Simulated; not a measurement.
# Collinear magnetic orders of hypothetical GdPd2N2, part 2 of 2

Does hypothetical GdPd2N2 prefer parallel or opposed moments?

Plane-wave spin-polarised DFT; first run at LDA with U = 6 eV on Gd f; each input names its own settings.

So far, largest site moment (μB): step 4 (start 1: ferro +) 6.99.

In doubt: couplings from runs with rigid moments are approximate, which bears on exchange couplings and what follows from them.

## Step 5: Order 2, typed as antiferro q=(0,0,1/2) +−

Level of this step: LDA with U = 6 eV on Gd f; plane-wave spin-polarised DFT, collinear, default PAW files, self-consistent single point.

Wavevectors q are in fractions of the reciprocal vectors of the first cell as typed.

Opposed moments come next; the k mesh has the same density, so that energies compare.

The cell is doubled to 10 atoms to hold this order.

Contents of input.yaml:

```yaml
crystal:
  lattice:
    - [-1.85165542, 1.85165542, 4.78510876]
    - [1.85165542, -1.85165542, 4.78510876]
    - [3.70331084, 3.70331084, -9.57021752]
  atoms:
    - { symbol: Gd, position: [0.0, 0.0, 0.0], spin: 7.0 }
    - { symbol: Gd, position: [0.0, 0.0, 0.5], spin: -7.0 }
    - { symbol: "N", position: [0.56682317, 0.56682317, 0.0] }
    - { symbol: "N", position: [0.56682317, 0.56682317, 0.5] }
    - { symbol: "N", position: [0.43317683, 0.43317683, 0.0] }
    - { symbol: "N", position: [0.43317683, 0.43317683, 0.5] }
    - { symbol: Pd, position: [0.25, 0.75, 0.25] }
    - { symbol: Pd, position: [0.25, 0.75, 0.75] }
    - { symbol: Pd, position: [0.75, 0.25, 0.25] }
    - { symbol: Pd, position: [0.75, 0.25, 0.75] }
magnetization:
  spin_polarized: true
kpoints:
  mp_grid: { grid: [12, 12, 6] }
hamiltonian:
  xc: lda
  hubbard: { sites: [{ species: Gd, l: f, u_eff: 6.0 }] }
scf:
  occupations: { method: fermi_dirac, width: 0.1 }
checkpoint:
  write: ground.run
  compress: false
  write_wavefunctions: false
  write_every: 100000
```

On the command line:

```
> dft run input.yaml --threads 2 --pin off --max-ram 5120MiB --backend cpu --events-out ev --progress --plain --runs-dir out
```

Numbers of over 12 decimals in the logs are rounded to 6 here.

Log:

```text
[...]
Crystal: 10 atoms, lattice volume = 131.251 Å³
Basis set: ecut = 420 eV, 2559 PW (Γ), FFT grids on a1+a2+a3, a2, −a1+a2
Bands: 86, of which v1, the nominal top of the filled ones, is band 64 counted from 1 (63 counted from 0)
Symmetry: 8 space group operations
[...]
k-points: 154 of 864
[...]
Starting moments: Σ|m| = 14 μB on 2 of 10 sites
Starting magnetic order: antiferromagnet; a translation exchanges its spin sublattices: spin-degenerate at every k-point
[...]
SCF iter   1: F=—  HF=-47159.427168 eV  |F-HF|=—  |Δ(HF+E_count)|=         —  Δρ=1.84e-1 (↑1.84e-1 ↓1.84e-1)  dr2=3.98e2  dr2_m=2.22e-1  M=0.000 μB ∫|m|=15.134 μB  β_m=0.30  ethr=3.10e-3  ⟨swp⟩=5.8  Hψ=45470  notcnv=0  defer=38
[...]
SCF iter  13: F=-47127.474498 eV  HF=-47127.474498 eV  |F-HF|=4.87e-9  |Δ(HF+E_count)|=   1.80e-8  Δρ=1.06e-6 (↑1.06e-6 ↓1.06e-6)  dr2=5.89e-9  dr2_m=6.34e-11  M=0.000 μB ∫|m|=14.361 μB  ethr=7.59e-11  ⟨swp⟩=1.9  Hψ=33719  notcnv=0
SCF 1 converged in 13 iterations: F = -47127.474498 eV  dr2 = 5.89e-9
[...]
SCF converged after 13 iterations
Magnetization: 0.0000 μB (64.0000 up, 64.0000 down)
Absolute magnetization: 14.3675 μB (∫|ρ↑−ρ↓|, with the PAW one-centre terms)
[...]
Per-site moments (μB) at R_I (Å): [(6.982856, 1.111933), (-6.982856, 1.111933), (0.00420918, 0.527598), (-0.00420918, 0.527598), (0.00420918, 0.527598), (-0.00420918, 0.527598), (-7.202504122854813e-17, 1.051817), (5.044558649548924e-17, 1.051817), (2.44502925824038e-16, 1.051817), (-2.410109961030352e-16, 1.051817)]
Free energy (F): -47127.474498 eV
[...]
Internal energy: -47127.303214 eV  (E = F + TS)
E sigma→0 (E₀):  -47127.388856 eV
Entropy (-TS):   -0.171285 eV (-17.128 meV/atom)
Fermi energy:    17.744805 eV
[...]
Occupation matrices written to <dir>
```

The job ended after 2.2 min (2 threads of Arm Neoverse V1, shared host; peak memory 2.6 GiB; 4.5 min of CPU time).

Site moment by atom:

| atom | site moment (μB) |
| --- | --- |
| Gd1 | 6.98 |
| Gd2 | -6.98 |
| N3 | 0.00 |
| N4 | 0.00 |
| N5 | 0.00 |
| N6 | 0.00 |
| Pd7 | 0.00 |
| Pd8 | 0.00 |
| Pd9 | 0.00 |
| Pd10 | 0.00 |

The run ends antiferromagnetic, with moments up to 6.98 μB, 0.0715 meV an atom below the first run in free energy.

## Step 6: Start 3: antiferro q=(1/2,1/2,1/2) +−

A self-consistent run from these starting moments shows which magnetic state they lead to.

The cell is doubled to 10 atoms to hold this order.

This run holds the same structure in another cell (a 5.455 → 10.910 Å, b 5.455 → 9.570 Å, c 10.910 → 3.703 Å, α 140.3 → 90.0°, β 140.3 → 70.2°, γ 57.4 → 28.7°).

input.yaml, the sections that differ from step 5:

```yaml
crystal:
  lattice:
    - [-3.70331084, 3.70331084, 9.57021752]
    - [0.0, 0.0, 9.57021752]
    - [0.0, 3.70331084, 0.0]
  atoms:
    - { symbol: Gd, position: [0.0, 0.0, 0.0], spin: 7.0 }
    - { symbol: Gd, position: [0.5, 0.0, 0.0], spin: -7.0 }
    - { symbol: "N", position: [0.0, 0.56682317, 0.0] }
    - { symbol: "N", position: [0.5, 0.56682317, 0.0] }
    - { symbol: "N", position: [0.0, 0.43317683, 0.0] }
    - { symbol: "N", position: [0.5, 0.43317683, 0.0] }
    - { symbol: Pd, position: [0.5, 0.75, 0.5] }
    - { symbol: Pd, position: [0.0, 0.75, 0.5] }
    - { symbol: Pd, position: [0.0, 0.25, 0.5] }
    - { symbol: Pd, position: [0.5, 0.25, 0.5] }
kpoints:
  mp_grid: { grid: [6, 12, 12] }
# magnetization, hamiltonian, scf, checkpoint: as in step 5
```

Log:

```text
[...]
Crystal: 10 atoms, lattice volume = 131.251 Å³
Basis set: ecut = 420 eV, 2543 PW (Γ), FFT grids on a1−a2−a3, a2, a3
Bands: 86, of which v1, the nominal top of the filled ones, is band 64 counted from 1 (63 counted from 0)
Symmetry: 16 space group operations
[...]
k-points: 100 of 864
[...]
Starting moments: Σ|m| = 14 μB on 2 of 10 sites
[...]
Free energy (F): -47127.478561 eV
[...]
Internal energy: -47127.306646 eV  (E = F + TS)
E sigma→0 (E₀):  -47127.392604 eV
Entropy (-TS):   -0.171915 eV (-17.191 meV/atom)
Fermi energy:    17.742366 eV
[...]
Occupation matrices written to <dir>
[key lines of the parts left out:]
SCF converged after 13 iterations
Magnetization: 0.0000 μB (64.0000 up, 64.0000 down)
```

Elapsed: 2.3 min, on 2 threads; peak memory 1.9 GiB.

Site moment by atom:

| atom | site moment (μB) |
| --- | --- |
| Gd1 | 6.99 |
| Gd2 | -6.99 |
| N3 | 0.01 |
| N4 | -0.01 |
| N5 | 0.01 |
| N6 | -0.01 |
| Pd7 | 0.00 |
| Pd8 | 0.00 |
| Pd9 | 0.00 |
| Pd10 | 0.00 |

The run ends antiferromagnetic, with moments up to 6.99 μB, 0.478 meV an atom below the first run in free energy.

## Step 7: Order 4, typed as antiferro q=(0,1/2,0) +−

A self-consistent run from these starting moments shows which magnetic state they lead to.

This order needs a doubled cell of 10 atoms.

This run holds the same structure in another cell (a 10.910 → 5.455 Å, b 9.570 → 10.910 Å, c 3.703 → 5.455 Å, α 90.0 → 140.3°, β 70.2 → 140.3°, γ 28.7 → 57.4°).

input.yaml, the sections that differ from step 6:

```yaml
crystal:
  lattice:
    - [-1.85165542, 1.85165542, 4.78510876]
    - [3.70331084, -3.70331084, 9.57021752]
    - [1.85165542, 1.85165542, -4.78510876]
  atoms:
    - { symbol: Gd, position: [0.0, 0.0, 0.0], spin: 7.0 }
    - { symbol: Gd, position: [0.0, 0.5, 0.0], spin: -7.0 }
    - { symbol: "N", position: [0.56682317, 0.283411585, 0.0] }
    - { symbol: "N", position: [0.56682317, 0.783411585, 0.0] }
    - { symbol: "N", position: [0.43317683, 0.216588415, 0.0] }
    - { symbol: "N", position: [0.43317683, 0.716588415, 0.0] }
    - { symbol: Pd, position: [0.25, 0.375, 0.5] }
    - { symbol: Pd, position: [0.25, 0.875, 0.5] }
    - { symbol: Pd, position: [0.75, 0.125, 0.5] }
    - { symbol: Pd, position: [0.75, 0.625, 0.5] }
kpoints:
  mp_grid: { grid: [12, 6, 12] }
# magnetization, hamiltonian, scf, checkpoint: as in step 6
```

Log:

```text
[...]
Crystal: 10 atoms, lattice volume = 131.251 Å³
Basis set: ecut = 420 eV, 2551 PW (Γ), FFT grids on a1+a3, a2+2a3, a3
Bands: 86, of which v1, the nominal top of the filled ones, is band 64 counted from 1 (63 counted from 0)
Symmetry: 4 space group operations
[...]
k-points: 242 of 864
[...]
Starting moments: Σ|m| = 14 μB on 2 of 10 sites
[...]
Free energy (F): -47127.476034 eV
[...]
Internal energy: -47127.303750 eV  (E = F + TS)
E sigma→0 (E₀):  -47127.389892 eV
Entropy (-TS):   -0.172284 eV (-17.228 meV/atom)
Fermi energy:    17.745002 eV
[...]
Occupation matrices written to <dir>
[key lines of the parts left out:]
SCF converged after 13 iterations
Magnetization: 0.0000 μB (64.0000 up, 64.0000 down)
```

Elapsed: 3.6 min, on 2 threads; peak memory 3.6 GiB; 7 min of CPU time.

The run ends antiferromagnetic, with moments up to 6.99 μB, 0.225 meV an atom below the first run in free energy.

## Step 8: Energies of the orders

Lowest of the starts tried; no proof of the ground state. Ranking, by row:

| typed order | final state | order kept | energy over the lowest (meV an atom) | energy (meV a magnetic atom) | largest moment (μB) | net moment (μB a cell) | atoms |
| --- | --- | --- | --- | --- | --- | --- | --- |
| antiferro q=(1/2,1/2,1/2) +- | antiferromagnetic | yes | 0 | 0 | 6.989 | 0 | 10 |
| antiferro q=(0,1/2,0) +- | antiferromagnetic | yes | 0.253 | 1.263 | 6.988 | 0 | 10 |
| antiferro q=(0,0,1/2) +- | antiferromagnetic | yes | 0.406 | 2.031 | 6.983 | 0 | 10 |
| ferro + | ferromagnetic | yes | 0.478 | 2.389 | 6.99 | 7.133 | 5 |

## Step 9: Check by the couplings

Couplings from a run on the lowest state (rigid moments), for some of the shells:

| pair | distance (Å) | mean J (meV) | range within the shell (meV) |
| --- | --- | --- | --- |
| Gd–Gd | 3.70 | 0.146 | 0 |
| Gd–Gd | 5.24 | -0.0531 | 0 |
| Gd–Gd | 5.45 | -0.0636 | 0 |
| Gd–Gd | 7.41 | -0.0222 | 0 |
| Gd–Gd | 7.56 | -0.0413 | 0 |
| Gd–Gd | 8.28 | -0.0335 | 0 |
| Gd–Gd | 9.20 | -0.0232 | 0 |
| Gd–Gd | 9.57 | -0.0145 | 0 |
| Gd–Gd | 10.26 | -0.0200 | 0 |
| Gd–Gd | 11.11 | 0.0283 | 0 |

With E = −Σ J e·e over ordered pairs, summed pair by pair out to 11.71 Å, the orders cost (meV a magnetic atom):

| typed order | self-consistent | from the couplings |
| --- | --- | --- |
| antiferro q=(1/2,1/2,1/2) +- | 0.0 | 0.0 |
| antiferro q=(0,1/2,0) +- | 1.3 | 1.4 |
| antiferro q=(0,0,1/2) +- | 2.0 | 1.8 |
| ferro + | 2.4 | 2.6 |

## Step 10: What came out

* lowest state found: antiferromagnetic (typed antiferro q=(1/2,1/2,1/2) +−)
* largest site moment in that state: 6.99 μB
* net moment a cell in that state: 0 μB
* next state: antiferromagnetic, 1.26 meV a magnetic atom higher

Of the runs that finished, the antiferromagnetic state from the start «antiferro q=(1/2,1/2,1/2) +−» lies lowest, with moments up to 6.99 μB, 1.3 meV a magnetic atom below the next, another antiferromagnetic state. The two lowest states lie so close that the mesh, the functional or spin–orbit coupling could swap them. The moments on Gd change by no more than 1 % between the orders, so they keep their size. A coupling run on the lowest state with moments reads a negative rotation (-0.026 meV a cell at q = (0.14, 0.14, 0.00) of its cell, a point of a coarse mesh), so another order, collinear or not, may lie lower; for orders in the ranking the self-consistent energies outweigh this reading. The couplings rank the orders as the self-consistent runs do; the largest miss is 0.234 meV, on an order at 2.39 meV. Over both relaxations the volume changed by -19.8 %. The shortest Gd–Gd distance went from 4.00 to 3.70 Å.

Caveats: Only free energies at a smearing of 0.1 eV are compared; with states at the Fermi level the differences shift at zero width. Only the starts of this study were tried; further patterns, canted and longer-period orders are not in the ranking. The 4f shell is half filled, so it carries no orbital moment to first order.

[Logs and program files are shortened in this print: banners, set-up blocks, solver, clock and traceback lines can be left out without a mark of their own.]

[Logs are printed without paths, hosts, clocks, repeated set-up lines and the standing remarks that a program may print on its own settings, such as how far it seeks lower states.]

[Hosts, paths, dates, database ids (printed as entryN), source tags and the programs' standing remarks are cut or masked in the printed files.]

[Where a cell is said to come from a database of computed structures, the database is the Materials Project.]
